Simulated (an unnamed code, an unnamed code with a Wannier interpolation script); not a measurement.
# CaSnO3 (R-3): what limits a Wannier interpolation of GW

Aim: vary the Wannier model and the GW settings for CaSnO3 (R-3) and see what the interpolated bands lose.

Method: maximally localised Wannier functions, LDA, plane waves, PAW, in the unnamed code.

Most raw output is cut from this account.

**1. The starting structure**

The structure is trigonal, space group R-3 (No. 148). Conventional cell: a = 5.487 Å, b = 5.487 Å, c = 15.287 Å, α = 90.00°, β = 90.00°, γ = 120.00°. Ca has 6 O at 2.28 to 2.44 Å nearest. Sn has 6 O at 2.06 to 2.12 Å nearest. Nearest to O lie 2 Sn at 2.06 to 2.12 Å and 2 Ca at 2.28 to 2.44 Å. Farther neighbours and most contacts between anions are not listed.

Geometry: measured cell, ions relaxed with LDA. The runs that relaxed it are not among those shown. The default PAW set here is soft_2. Its files were made with PBE.

**2. Wannier model on 8×8×8**

Localised functions give a small Hamiltonian that interpolates between mesh points at no cost.

input.yaml

```yaml
crystal:
  lattice:
    - [2.7435189152, 1.5839713842, 5.0955018022]
    - [-2.7435189152, 1.5839713842, 5.0955018022]
    - [0.0, -3.1679427685, 5.0955018022]
  atoms:
    - { symbol: Ca, position: [0.6382321708, 0.6382321708, 0.6382321708] }
    - { symbol: Ca, position: [0.3617678292, 0.3617678292, 0.3617678292] }
    - { symbol: Sn, position: [0.8458427573, 0.8458427573, 0.8458427573] }
    - { symbol: Sn, position: [0.1541572427, 0.1541572427, 0.1541572427] }
    - { symbol: O, position: [0.7909799482, 0.0357120763, 0.4445646786] }
    - { symbol: O, position: [0.0357120763, 0.4445646786, 0.7909799482] }
    - { symbol: O, position: [0.4445646786, 0.7909799482, 0.0357120763] }
    - { symbol: O, position: [0.2090200518, 0.9642879237, 0.5554353214] }
    - { symbol: O, position: [0.9642879237, 0.5554353214, 0.2090200518] }
    - { symbol: O, position: [0.5554353214, 0.2090200518, 0.9642879237] }
kpoints:
  mp_grid: { grid: [4, 4, 4] }
hamiltonian:
  xc: lda
scf:
  occupations: { method: fixed }
  n_extra_bands: 70
output:
  wannier:
    kmesh: [8, 8, 8]
    projections:
      - { species: O, l: p, shell: 2 }
      - { species: Sn, l: s, shell: 5 }
      - { species: Sn, l: p, shell: 5 }
    minimise: true
    write_hr: true
    seedname: w
    conv_tol: 1.0e-07
    max_iter: 4000
    disentanglement:
      window: [0.53, 19.71]
      frozen_window: [0.53, 13.33]
      conv_tol: 1.0e-08
```

On the command line:

```bash
> dft run input.yaml --threads 3 --pin off --max-ram 92160MiB --backend cuda --events-out ev --progress --plain --runs-dir out --devices 1 --max-vram 13GiB
```

It took 46 s on 1 × NVIDIA H100 80GB HBM3 (shared by 6 runs) with 3 threads of AMD EPYC 7R13 (Zen 3), shared host; peak memory 1.9 GiB; 90 s of CPU time.

This step gave:

- gauge-invariant spread: 43.75 Å²
- diagonal spread: 0.06601 Å²
- off-diagonal spread: 3.702 Å²
- total spread: 47.52 Å²
- least projectability: 0.3843
- localisation steps: 18
- disentanglement steps: 365
- r.m.s. interpolation error: 4.15e-4 eV
- r.m.s. error near the gap: 4.83e-4 eV

Near the gap the model misses directly solved bands by 0.5 meV r.m.s. and by 8 meV at most in the window tested. This tests the starting bands, not the corrections carried with them.

**3. Wannier model on 4×4×4**

Changes to input.yaml since step 2:

```diff
@@ -25,3 +25,3 @@
   wannier:
-    kmesh: [8, 8, 8]
+    kmesh: [4, 4, 4]
     projections:
```

Run time: 13 s. Hardware: 1 × NVIDIA H100 80GB HBM3 (shared by 6 runs) with 3 threads; peak memory 1.1 GiB.

Numbers from this step:

```yaml
gauge_invariant_spread: 38.53 Å²
diagonal_spread: 0.05295 Å²
off_diagonal_spread: 3.712 Å²
total_spread: 42.30 Å²
least_projectability: 0.3833
localisation_steps: 16
disentanglement_steps: 74
r_m_s_interpolation_error: 0.003487 eV
r_m_s_error_near_the_gap: 0.003917 eV
```

Near the gap the model misses directly solved bands by 3.9 meV r.m.s. and by 54 meV at most in the window tested. This tests the starting bands, not the corrections carried with them.

Frozen up to 6.08 eV; above it the model need not follow the bands. The electronic bands at the labelled points (eV, zero at the valence-band top; v1 is the highest filled band, c1 the lowest empty one):

```csv
point,v4,v3,v2,v1,c1,c2,c3,c4
Γ,-0.34,-0.34,-0.30,-0.30,3.08,6.25,7.71,9.91
halfway,-0.33,-0.33,-0.17,-0.17,3.74,6.06,7.26,9.74
T,-0.28,-0.28,-0.10,-0.10,4.44,6.03,6.71,9.63
halfway,-0.47,-0.34,-0.08,-0.02,4.66,5.99,7.06,8.96
H2,-0.36,-0.32,-0.26,-0.12,5.17,5.48,7.59,8.28
jump to H0,-0.36,-0.32,-0.26,-0.12,5.17,5.48,7.59,8.28
halfway,-0.39,-0.32,-0.17,-0.04,5.13,5.55,7.64,8.27
L,-0.30,-0.27,-0.26,-0.13,5.10,5.62,7.81,8.15
halfway,-0.40,-0.28,-0.26,-0.13,4.03,6.04,8.18,8.83
Γ,-0.34,-0.34,-0.30,-0.30,3.08,6.25,7.71,9.91
halfway,-0.38,-0.30,-0.14,-0.07,4.32,6.01,8.42,8.54
S0,-0.36,-0.26,-0.22,-0.14,5.23,5.39,7.65,8.14
jump to S2,-0.36,-0.26,-0.22,-0.14,5.23,5.39,7.65,8.14
halfway,-0.45,-0.37,-0.21,-0.19,5.05,5.50,7.70,8.31
F,-0.50,-0.45,-0.22,-0.21,4.96,5.55,7.82,8.34
halfway,-0.51,-0.35,-0.17,-0.03,4.10,6.06,7.88,8.80
Γ,-0.34,-0.34,-0.30,-0.30,3.08,6.25,7.71,9.91
```

The same for Kohn-Sham, solved directly:

| point | v4 | v3 | v2 | v1 | c1 | c2 | c3 | c4 |
| --- | --- | --- | --- | --- | --- | --- | --- | --- |
| Γ | -0.34 | -0.34 | -0.30 | -0.30 | 3.08 | 6.25 | 6.75 | 7.07 |
| T | -0.28 | -0.28 | -0.10 | -0.10 | 4.44 | 6.03 | 6.61 | 7.28 |
| H2 | -0.37 | -0.32 | -0.26 | -0.11 | 5.18 | 5.48 | 6.41 | 6.70 |
| H0 | -0.37 | -0.32 | -0.26 | -0.11 | 5.18 | 5.48 | 6.41 | 6.70 |
| L | -0.30 | -0.27 | -0.26 | -0.13 | 5.10 | 5.62 | 6.60 | 6.75 |
| Γ | -0.34 | -0.34 | -0.30 | -0.30 | 3.08 | 6.25 | 6.75 | 7.07 |
| S0 | -0.36 | -0.26 | -0.22 | -0.14 | 5.24 | 5.39 | 6.29 | 6.71 |
| S2 | -0.36 | -0.26 | -0.22 | -0.14 | 5.24 | 5.39 | 6.29 | 6.71 |
| F | -0.50 | -0.45 | -0.22 | -0.21 | 4.96 | 5.55 | 6.31 | 6.80 |
| Γ | -0.34 | -0.34 | -0.30 | -0.30 | 3.08 | 6.25 | 6.75 | 7.07 |

**4. A faulty Wannier input**

Changes to input.yaml since step 3:

```diff
@@ -35,5 +35,2 @@
     max_iter: 4000
-    disentanglement:
-      window: [0.53, 19.71]
-      frozen_window: [0.53, 13.33]
-      conv_tol: 1.0e-08
+    disentanglement: { window: [0.53, 19.71] }
```

Wall time 11 s (1 × NVIDIA H100 80GB HBM3 (shared by 6 runs) with 3 threads); peak memory 1.1 GiB; 15 s of CPU time.

This step gave:

| Quantity | Value |
| --- | --- |
| gauge-invariant spread | 32.16 Å² |
| diagonal spread | 0.04115 Å² |
| off-diagonal spread | 3.213 Å² |
| total spread | 35.42 Å² |
| least projectability | 0.3954 |
| localisation steps | 16 |
| disentanglement steps | 168 |
| r.m.s. interpolation error | 0.2120 eV |
| r.m.s. error near the gap | 0.2376 eV |

No frozen window. The electronic bands at the labelled points (eV, zero at the valence-band top; v1 is the highest filled band, c1 the lowest empty one):

| point | v4 | v3 | v2 | v1 | c1 | c2 | c3 | c4 |
| --- | --- | --- | --- | --- | --- | --- | --- | --- |
| Γ | -0.24 | -0.24 | -0.15 | -0.15 | 3.22 | 6.36 | 7.70 | 10.02 |
| halfway | -0.18 | -0.18 | -0.07 | -0.07 | 3.82 | 6.27 | 7.27 | 9.80 |
| T | -0.11 | -0.11 | -0.06 | -0.06 | 4.50 | 6.29 | 6.77 | 9.60 |
| halfway | -0.24 | -0.14 | -0.01 | 0.00 | 4.92 | 6.31 | 7.10 | 9.01 |
| H2 | -0.21 | -0.18 | -0.04 | -0.03 | 5.56 | 6.01 | 7.67 | 8.45 |
| jump to H0 | -0.21 | -0.18 | -0.04 | -0.03 | 5.56 | 6.01 | 7.67 | 8.45 |
| halfway | -0.23 | -0.12 | -0.04 | 0.00 | 5.53 | 5.87 | 7.93 | 8.33 |
| L | -0.18 | -0.09 | -0.08 | -0.04 | 5.31 | 5.94 | 8.17 | 8.23 |
| halfway | -0.24 | -0.21 | -0.07 | -0.02 | 4.14 | 6.29 | 8.20 | 8.94 |
| Γ | -0.24 | -0.24 | -0.15 | -0.15 | 3.22 | 6.36 | 7.70 | 10.02 |
| halfway | -0.23 | -0.16 | -0.02 | 0.00 | 4.47 | 6.24 | 8.46 | 8.79 |
| S0 | -0.23 | -0.12 | -0.10 | -0.01 | 5.65 | 5.88 | 7.82 | 8.24 |
| jump to S2 | -0.23 | -0.12 | -0.10 | -0.01 | 5.65 | 5.88 | 7.82 | 8.24 |
| halfway | -0.28 | -0.17 | -0.09 | 0.02 | 5.46 | 6.05 | 7.85 | 8.31 |
| F | -0.29 | -0.19 | -0.08 | 0.02 | 5.38 | 6.10 | 7.92 | 8.33 |
| halfway | -0.27 | -0.20 | -0.10 | 0.04 | 4.28 | 6.30 | 7.96 | 8.93 |
| Γ | -0.24 | -0.24 | -0.15 | -0.15 | 3.22 | 6.36 | 7.70 | 10.02 |

The same for Kohn-Sham, solved directly:

(Unchanged from step 3.)

The fault put into this input: nothing frozen.

**5. G0W0: 4×4×4 mesh, 554 empty bands, screening to 150 eV**

Now the one-shot GW correction: screening in the RPA, then the self-energy of the levels asked for.

This step: G0W0 on LDA, plane waves, PAW.

Changes to input.yaml since step 4:

```diff
@@ -22,15 +22,6 @@
   occupations: { method: fixed }
-  n_extra_bands: 70
-output:
-  wannier:
-    kmesh: [4, 4, 4]
-    projections:
-      - { species: O, l: p, shell: 2 }
-      - { species: Sn, l: s, shell: 5 }
-      - { species: Sn, l: p, shell: 5 }
-    minimise: true
-    write_hr: true
-    seedname: w
-    conv_tol: 1.0e-07
-    max_iter: 4000
-    disentanglement: { window: [0.53, 19.71] }
+gw:
+  n_empty_bands: 554
+  ecut_chi: 150.0
+  qp_bands: [v18, c2]
+  screening: { model: contour_deformation }
```

The job ended after 5.8 min (1 × NVIDIA H100 80GB HBM3 (shared by 6 runs) with 3 threads; peak memory 1.9 GiB).

The G0W0 gap on the mesh is 4.904 eV.

**6. G0W0: 2×2×2 mesh, 554 empty bands, screening to 150 eV**

Changes to input.yaml since step 5:

```diff
@@ -17,3 +17,3 @@
 kpoints:
-  mp_grid: { grid: [4, 4, 4] }
+  mp_grid: { grid: [2, 2, 2] }
 hamiltonian:
```

The job ended after 25 s (1 × NVIDIA H100 80GB HBM3 (shared by 6 runs) with 3 threads; peak memory 1.4 GiB; 35 s of CPU time).

The G0W0 gap on the mesh is 4.970 eV.

**7. G0W0: 4×4×4 mesh, 257 empty bands, screening to 90 eV, plasmon pole**

Changes to input.yaml since step 6:

```diff
@@ -17,3 +17,3 @@
 kpoints:
-  mp_grid: { grid: [2, 2, 2] }
+  mp_grid: { grid: [4, 4, 4] }
 hamiltonian:
@@ -23,5 +23,5 @@
 gw:
-  n_empty_bands: 554
-  ecut_chi: 150.0
+  n_empty_bands: 257
+  ecut_chi: 90
   qp_bands: [v18, c2]
-  screening: { model: contour_deformation }
+  screening: { model: godby_needs }
```

Elapsed: 2.5 min, on 1 × NVIDIA H100 80GB HBM3 (shared by 6 runs) with 3 threads; peak memory 2 GiB.

The G0W0 gap on the mesh is 4.841 eV.

**8. Interpolated results**

Times are wall times on 1 × NVIDIA H100 80GB HBM3 (shared by 6 runs) with 3 threads of AMD EPYC 7R13 (Zen 3), shared host, good to a factor of about two.

| GW mesh | empty bands | cutoff (eV) | frequency | gap on mesh (eV) | gap over zone (eV) | direct gap (eV) | valence width (eV) | GW time |
| --- | --- | --- | --- | --- | --- | --- | --- | --- |
| 4×4×4 | 554 | 150 | contour deformation | 4.904 | 4.874 | 5.163 | 6.579 | 5.8 min |
| 2×2×2 | 554 | 150 | contour deformation | 4.970 | 4.836 | 5.168 | 6.575 | 25 s |
| 4×4×4 | 257 | 90 | plasmon pole | 4.841 | 4.809 | 5.106 | 6.902 | 2.5 min |

**9. Results**

| Item | Value |
| --- | --- |
| 4×4×4 mesh, 554 empty bands, screening to 150 eV | 4.87 eV |
| 2×2×2 mesh, 554 empty bands, screening to 150 eV | 4.84 eV |
| 4×4×4 mesh, 257 empty bands, screening to 90 eV, plasmon pole | 4.81 eV |

**Reading.** The largest change, −0.07 eV in the gap over the zone, comes with 4×4×4 mesh, 257 empty bands, screening to 90 eV, plasmon pole. The first run is a reference, not a converged one, and where a row moves several settings no single cause can be named. Rows on another GW mesh add that mesh's corrections to the bands of the one model. Coarser Wannier mesh (4×4×4): the miss near the gap goes from under 1 (the model on 8×8×8) to 4 meV and the total spread from 47.5 to 42.3 Å². Nothing frozen (4×4×4): the miss near the gap goes from 4 (the model on 4×4×4) to 238 meV and the total spread from 42.3 to 35.4 Å². With 2×2×2 mesh, 554 empty bands, screening to 150 eV the gap over the zone moves by −0.04 eV and that on the mesh by +0.07 eV. With 4×4×4 mesh, 257 empty bands, screening to 90 eV, plasmon pole the gap over the zone moves by −0.07 eV and that on the mesh by −0.06 eV. Gaps over the zone and on the mesh differ where an edge lies off the mesh, or where a GW run starts from another density: the starting gap over the zone is 3.073 eV, on the GW meshes it is 3.102 eV and 3.182 eV. The many-body steps are scalar-relativistic: spin-orbit coupling is not in them.

[Paths, hosts, dates, memory and timing lines, banners, echoed tables and standing remarks are left out of the program output.]

[Logs are printed without paths, hosts, clocks, repeated set-up lines and the standing remarks that a program may print on its own settings, such as how far it seeks lower states.]

[Runs of the session that timed out or met a known fault of the program may be left out.]

[Hosts, paths, dates, database ids (printed as entryN), source tags and the programs' standing remarks are cut or masked in the printed files.]
